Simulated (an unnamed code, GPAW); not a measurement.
# AgAs3 (model structure): what the settings do to the optical spectrum

Settings are changed, step by step, from a base run on AgAs3 (model structure). The cell was made here by substitution or stacking, whether or not such a phase is known. It was built so: All Au replaced by Ag and Sb replaced by As in the Im-3m structure of Sb3Au. The cell is first relaxed with the unnamed code.

Calculated with GPAW 26.7.0; DFT, LDA, plane-wave PAW (GPAW data sets), scalar-relativistic, RPA, optical limit.

### Step 1. The structure

It takes space group Im-3m (No. 229, cubic). Conventional cell: a = 5.575 Å, b = 5.575 Å, c = 5.575 Å, α = 90.00°, β = 90.00°, γ = 90.00°. Nearest to Ag lie 6 As at 2.79 Å. Nearest to As lie 4 As at 2.79 Å and 2 Ag at 2.79 Å. All Au replaced by Ag and Sb replaced by As in the Im-3m structure of Sb3Au. Farther neighbours are not listed.

### Step 2. Relaxation

The structure was built or cut out here, so it is relaxed before any spectrum is computed.

This step: DFT, LDA, plane-wave PAW, default files, scalar-relativistic, relaxation (unnamed code).

The input, input.yaml:

```yaml
crystal:
  lattice:
    - [-2.7876745, 2.7876745, 2.7876745]
    - [2.7876745, -2.7876745, 2.7876745]
    - [2.7876745, 2.7876745, -2.7876745]
  atoms:
    - { symbol: Ag, position: [0.0, 0.0, 0.0] }
    - { symbol: As, position: [0.5, 0.5, 0.0] }
    - { symbol: As, position: [0.5, 0.0, 0.5] }
    - { symbol: As, position: [0.0, 0.5, 0.5] }
kpoints:
  mp_grid: { grid: [6, 6, 6] }
scf:
  occupations: { method: fermi_dirac, width: 0.05 }
hamiltonian:
  xc: lda
output:
  forces: true
  stress: true
relax:
  f_tol: 0.02
  max_steps: 50
  cell: {}
```

The run is started by

```sh
> dft run input.yaml --threads 1 --pin off --max-ram 4096MiB --backend cpu --events-out ev --progress --plain --runs-dir out
```

Numbers of over 12 decimals in the logs are rounded to 6 here.

Output:

```text
Engine: dft, aarch64-unknown-linux-gnu
Pseudopotentials: kind: paw
Pseudopotential: Ag, paw, valence charge 19, recommended cutoff 420 eV (normal), Ag.paw
Pseudopotential: As, paw, valence charge 15, recommended cutoff 420 eV (normal), As.paw
Functional definition: SPW92
  exchange = slater_x
  correlation = pw_c
Crystal: 4 atoms, lattice volume = 86.654 Å³
Basis set: ecut = 420 eV, 1721 PW (Γ)
[...]
F+E_penalty+E_count = -21778.55097264 eV   max|allowed force component| = 3.292e-30 eV/Å   (the final SCF, on the basis selected at the relaxed cell)
  cell:  # Å, volume = 73.9755 Å³
    - [-2.644495, 2.644495, 2.644495]
    - [2.644495, -2.644495, 2.644495]
    - [2.644495, 2.644495, -2.644495]
  atoms:
    - { symbol: Ag, position: [0, 0, 0] }
    - { symbol: As, position: [0.5, 0.5, 0] }
    - { symbol: As, position: [0.5, 0, 0.5] }
    - { symbol: As, position: [0, 0.5, 0.5] }
[key lines of the parts left out:]
SCF converged after 7 iterations
Free energy (F): -21778.550973 eV
Fermi energy:    13.102740 eV
P = ⅓ Tr σ = -0.0108 GPa (-0.108 kbar)
```

Elapsed: 12 s, on 1 thread of Arm Neoverse V1, shared host; peak memory 0.36 GiB.

The steps of the relaxation:

```
step  energy less that of the first step (eV)  largest force component (eV/Å)  pressure (GPa)  volume (Å³)
   1                                   0.0000                          0.0000          -11.02        86.65
   2                                  -0.5077                          0.0000           -0.82        74.59
   3                                  -0.5093                          0.0000            0.29        73.76
   4                                  -0.5095                          0.0000            0.00        73.98
  5*                                  -0.5072                          0.0000           -0.01        73.98
```

Relaxation steps marked * repeat the geometry before them on a plane-wave basis chosen anew for their cell, so energy and pressure can jump there.

Forces are held to the 48 operations that the run works with; a distortion that breaks them can't arise in this run.

```
conventional cell, symmetrised  before  after   change
                         a (Å)   5.575  5.289   -5.1 %
                         b (Å)   5.575  5.289   -5.1 %
                         c (Å)   5.575  5.289   -5.1 %
              volume (Å³/atom)   21.66  18.49  -14.6 %
```

Final coordinates:

```xyz
4
Lattice="-2.6445 2.6445 2.6445 2.6445 -2.6445 2.6445 2.6445 2.6445 -2.6445" Properties=species:S:1:pos:R:3 pbc="T T T"
Ag    0.0000    0.0000    0.0000
As    0.0000    0.0000    2.6445
As    0.0000    2.6445    0.0000
As    2.6445    0.0000    0.0000
```

The relaxation ends with a pressure of -0.01 GPa.

### Step 3. Ground state

First the ground state: is it a metal or has it a gap?

This step: DFT, LDA, plane-wave PAW (GPAW data sets), scalar-relativistic, ground state (GPAW 26.7.0).

The input, gs.py:

```python
from ase import Atoms
from ase.dft.bandgap import bandgap
from gpaw import GPAW, PW, FermiDirac

atoms = Atoms(['Ag', 'As', 'As', 'As'],
              cell=[[-2.644494724500, 2.644494724500, 2.644494724500],
                    [2.644494724500, -2.644494724500, 2.644494724500],
                    [2.644494724500, 2.644494724500, -2.644494724500]],
              scaled_positions=[[1.000000000000, 0.000000000000, 0.000000000000],
                                [0.500000000000, 0.500000000000, 0.000000000000],
                                [0.500000000000, 0.000000000000, 0.500000000000],
                                [0.000000000000, 0.500000000000, 0.500000000000]],
              pbc=[True, True, True])
atoms.calc = GPAW(mode=PW(450), xc='LDA', kpts={'size': (6, 6, 6), 'gamma': True},
                  occupations=FermiDirac(0.05), maxiter=150, txt='gs.txt')
print('energy (eV)', atoms.get_potential_energy())
print('Fermi level (eV)', atoms.calc.get_fermi_level())
print('valence electrons', atoms.calc.get_number_of_electrons())
print('gap (eV)', bandgap(atoms.calc, output=None)[0])
print('direct gap (eV)', bandgap(atoms.calc, direct=True, output=None)[0])
atoms.calc.write('gs.gpw')
```

The run is started by

```sh
> OMP_NUM_THREADS=1 python gs.py
```

Output:

```text
__  _  _
 | _ |_)|_||  |
 |__||  | ||/\| - 26.7.0

Versions:
  Python: 3.12.14
  ASE:    3.29.0
  Numpy:  2.5.5
  Scipy:  1.18.1
  Libxc:  7.0.0

Input parameters:
  mode=PW(ecut=450.000000),
  kpts=MonkhorstPack(size=(6, 6, 6), gamma=True),
  maxiter=150,
  occupations=Occupations(name='fermi-dirac', width=0.05, fixmagmom=False),
  xc=XC(name='LDA')

Diagonalizing LCAO Hamiltonian
Converting LCAO to pw mode

[...]
| band index |      eig [eV] | occ [0-2] |
|          0 |       -48.222 |     2.000 |
|        ... |               |           |
|          9 |         3.422 |     2.000 |
|         10 |         3.422 |     2.000 |
[...]
|         22 |        13.927 |     0.000 |
|         23 |        13.927 |     0.000 |

No gap
No difference between direct/indirect transitions

--- standard output ---
energy (eV) -19.478816
Fermi level (eV) 7.747863
valence electrons 32.0
gap (eV) 0.0
direct gap (eV) 0.0
[key lines of the parts left out:]
Converged in 8 steps
Free energy:     -19.490313
dipole moment: (-17.201526, -17.201526, -17.201526)  # |e|*Ang
```

Read-outs, printed or worked out from the files:

```
energy       : -19.48 eV
Fermi energy : 7.748 eV
electrons    : 32
```

There are states at the Fermi level within the smearing, so the occupations stay smeared and the carriers get a Drude term.

### Step 4. Bands for the response

At the fixed density, many empty bands are solved on the mesh of the response, since the spectrum sums over them.

This step: DFT, LDA, plane-wave PAW (GPAW data sets), scalar-relativistic, bands at fixed density (GPAW 26.7.0).

The input, nscf.py:

```python
from ase.dft.bandgap import bandgap
from gpaw import GPAW, FermiDirac

calc = GPAW('gs.gpw').fixed_density(kpts={'size': (12, 12, 12), 'gamma': True}, nbands=58, convergence={'bands': 52},
                                    occupations=FermiDirac(0.05), txt='nscf.txt')
print('gap (eV)', bandgap(calc, output=None)[0])
print('direct gap (eV)', bandgap(calc, direct=True, output=None)[0])
print('top band over the Fermi level (eV)', min(calc.get_eigenvalues(kpt=k)[51] for k in range(len(calc.get_ibz_k_points()))) - calc.get_fermi_level())
calc.write('full.gpw', mode='all')
```

The run is started by

```sh
> OMP_NUM_THREADS=1 python nscf.py
```

Output:

```text
Diagonalizing LCAO Hamiltonian
Converting LCAO to pw mode
convergence criteria:
- Maximum integral of absolute [eigenst]ate change: 4e-08 eV^2 / valence electron
maximum number of iterations: 150

SCF iterations
|iter     |      energy | eigst |  dens |
|iter:   1||             | +3.40 |       |
|iter:   2||             | +2.15 |       |
|iter:   3||             | +1.02 |       |
[...]
|iter:  12||             | -6.86 |       |
|iter:  13||             | -7.25 |       |
|iter:  14||             | -7.63c|       |
SCF steps: 14
  __  _  _
 | _ |_)|_||  |
 |__||  | ||/\| - 26.7.0

Versions:
  Python: 3.12.14
  ASE:    3.29.0
  Numpy:  2.5.5
  Scipy:  1.18.1
  Libxc:  7.0.0

Input parameters:
  mode=PW(ecut=450.000000),
  convergence={'bands': 52},
  gpts=array([24, 24, 24]),
  kpts=MonkhorstPack(size=(12, 12, 12), gamma=True),
  maxiter=150,
  nbands=58,
  occupations=Occupations(name='fermi-dirac', width=0.05, fixmagmom=False),
  parallel={},
  xc=XC(name='LDA')

--- standard output ---
gap (eV) 0.0
direct gap (eV) 0.0
top band over the Fermi level (eV) 27.528868
```

### Step 5. Dielectric function, RPA

Local fields let the induced charge screen the field inside the cell, which as a rule lowers ε, most along directions where the density is uneven.

This step: DFT, LDA, plane-wave PAW (GPAW data sets), scalar-relativistic, RPA, optical limit (GPAW 26.7.0).

The input, df.py:

```python
from gpaw.response.df import DielectricFunction

df = DielectricFunction('full.gpw', frequencies={'type': 'nonlinear', 'domega0': 0.03, 'omega2': 8},
                        ecut=50,
                        eta=0.05,
                        nbands=52,
                        rate=0.2,
                        txt='df.txt')
for direction in ['x']:
    df.get_dielectric_function(xc='RPA', direction=direction, filename=f'df_{direction}.csv')
```

The run is started by

```sh
> OMP_NUM_THREADS=1 python df.py
```

Output:

```text
Using integrator: PointIntegrator
NonLinearFrequencyDescriptor(from 0.000 to 89.005 eV, 530 points)
Nonperiodic BCs:  [False False False]
Using integrator: PointIntegrator
NonLinearFrequencyDescriptor(from 0.000 to 89.005 eV, 530 points)
Nonperiodic BCs:  [False False False]
Using integrator: PointIntegrator

Calculating chi0 body with:
    Ground state adapter containing:
    Number of spins: 1
    Number of kpoints: 1728
    Number of irreducible kpoints: 72
    Number of completely occupied states: 12
    Number of partially occupied states: 18

[...]
Integral kind: spectral function wings

Calculating drude chi0 with:
    Number of frequency points:530
    Plasma frequency decay rate: 0.2 eV

    Ground state adapter containing:
    Number of spins: 1
    Number of kpoints: 1728
    Number of irreducible kpoints: 72
    Number of completely occupied states: 12
    Number of partially occupied states: 18

Symmetries of q_c:
    Direct symmetries (Uq -> q): 48
    Indirect symmetries (TUq -> q): 0
In total 48 allowed symmetries.

72 groups of equivalent kpoints. 95.833333% reduction.

Integral kind: intraband
Plasma frequency:
[[9.77-0.j 0.  -0.j 0.  +0.j]
 [0.  +0.j 9.77-0.j 0.  +0.j]
 [0.  +0.j 0.  -0.j 9.77-0.j]]
```

Numbers from this step:

- centre of weight of the strongest loss peak in the window: 20.26 eV

The Im ε, E ∥ x has structure finer than the step of the table below, so its rows give means over 1 eV, whole bins alone (the curve runs from 0.619 to 25.0 eV). Peaks (eV: height): 1.3: 58.5, 1.5: 54.2.

Sum at mesh points, not converged in k. Table of Im ε, E ∥ x by photon energy; means over each step:

```
photon energy (eV)  Im ε, E ∥ x
                 2         19.6
                 3         8.28
                 4         5.16
                 5         3.96
                 6         3.59
                 7         3.38
                 8         2.58
                 9         2.42
                10         1.86
                11         1.50
                12         1.44
                13         1.31
                14        0.864
                15        0.723
                16        0.559
                17        0.490
                18        0.428
                19        0.373
                20        0.377
                21        0.315
                22        0.267
                23        0.247
                24        0.226
```

### Step 6. Fewer bands

Against step 5, at the same geometry, the band count changes.

How many empty bands does the window need?

Changes to df.py since step 5:

```diff
@@ -5,3 +5,3 @@
                         eta=0.05,
-                        nbands=52,
+                        nbands=28,
                         rate=0.2,
```

The run is started by

```sh
> OMP_NUM_THREADS=1 python df.py
```

Output:

```text
Using integrator: PointIntegrator
NonLinearFrequencyDescriptor(from 0.000 to 70.925 eV, 507 points)
Nonperiodic BCs:  [False False False]
Using integrator: PointIntegrator
NonLinearFrequencyDescriptor(from 0.000 to 70.925 eV, 507 points)
Nonperiodic BCs:  [False False False]
Using integrator: PointIntegrator

Calculating chi0 body with:
    Ground state adapter containing:
    Number of spins: 1
    Number of kpoints: 1728
    Number of irreducible kpoints: 72
    Number of completely occupied states: 12
    Number of partially occupied states: 18

[...]
Integral kind: spectral function wings

Calculating drude chi0 with:
    Number of frequency points:507
    Plasma frequency decay rate: 0.2 eV

    Ground state adapter containing:
    Number of spins: 1
    Number of kpoints: 1728
    Number of irreducible kpoints: 72
    Number of completely occupied states: 12
    Number of partially occupied states: 18

Symmetries of q_c:
    Direct symmetries (Uq -> q): 48
    Indirect symmetries (TUq -> q): 0
In total 48 allowed symmetries.

72 groups of equivalent kpoints. 95.833333% reduction.

Integral kind: intraband
Plasma frequency:
[[9.77-0.j 0.  -0.j 0.  +0.j]
 [0.  +0.j 9.77-0.j 0.  +0.j]
 [0.  +0.j 0.  -0.j 9.77-0.j]]
```

The runs together. Table of Im ε by photon energy; read off at these points:

```
photon energy (eV)  base run  fewer bands
               1.0      88.0         87.8
               1.3      58.3         58.1
               1.5      53.2         53.0
               2.0      13.3         13.3
               3.0      7.89         7.80
               3.3      9.75         9.60
               4.0      6.85         6.82
               5.0      3.97         3.93
               6.0      3.55         3.54
               7.0      4.03         4.02
               8.0      2.45         2.44
               9.0      2.51         2.51
              10.0      1.91         1.94
              11.0      1.53         1.56
              12.0      1.44            -
              13.0      1.29            -
              14.0     0.820            -
              15.0     0.763            -
              16.0     0.574            -
              17.0     0.477            -
              18.0     0.444            -
              19.0     0.355            -
              20.0     0.422            -
              21.0     0.321            -
              22.0     0.264            -
              23.0     0.235            -
              24.0     0.229            -
```

(Continued in part 2 of 2.)

[Machine, clock and banner lines and Python warnings are left out of the logs.]

[Logs are printed without paths, hosts, clocks, repeated set-up lines and the standing remarks that a program may print on its own settings, such as how far it seeks lower states.]

[Hosts, paths, dates, database ids (printed as entryN), source tags and the programs' standing remarks are cut or masked in the printed files.]
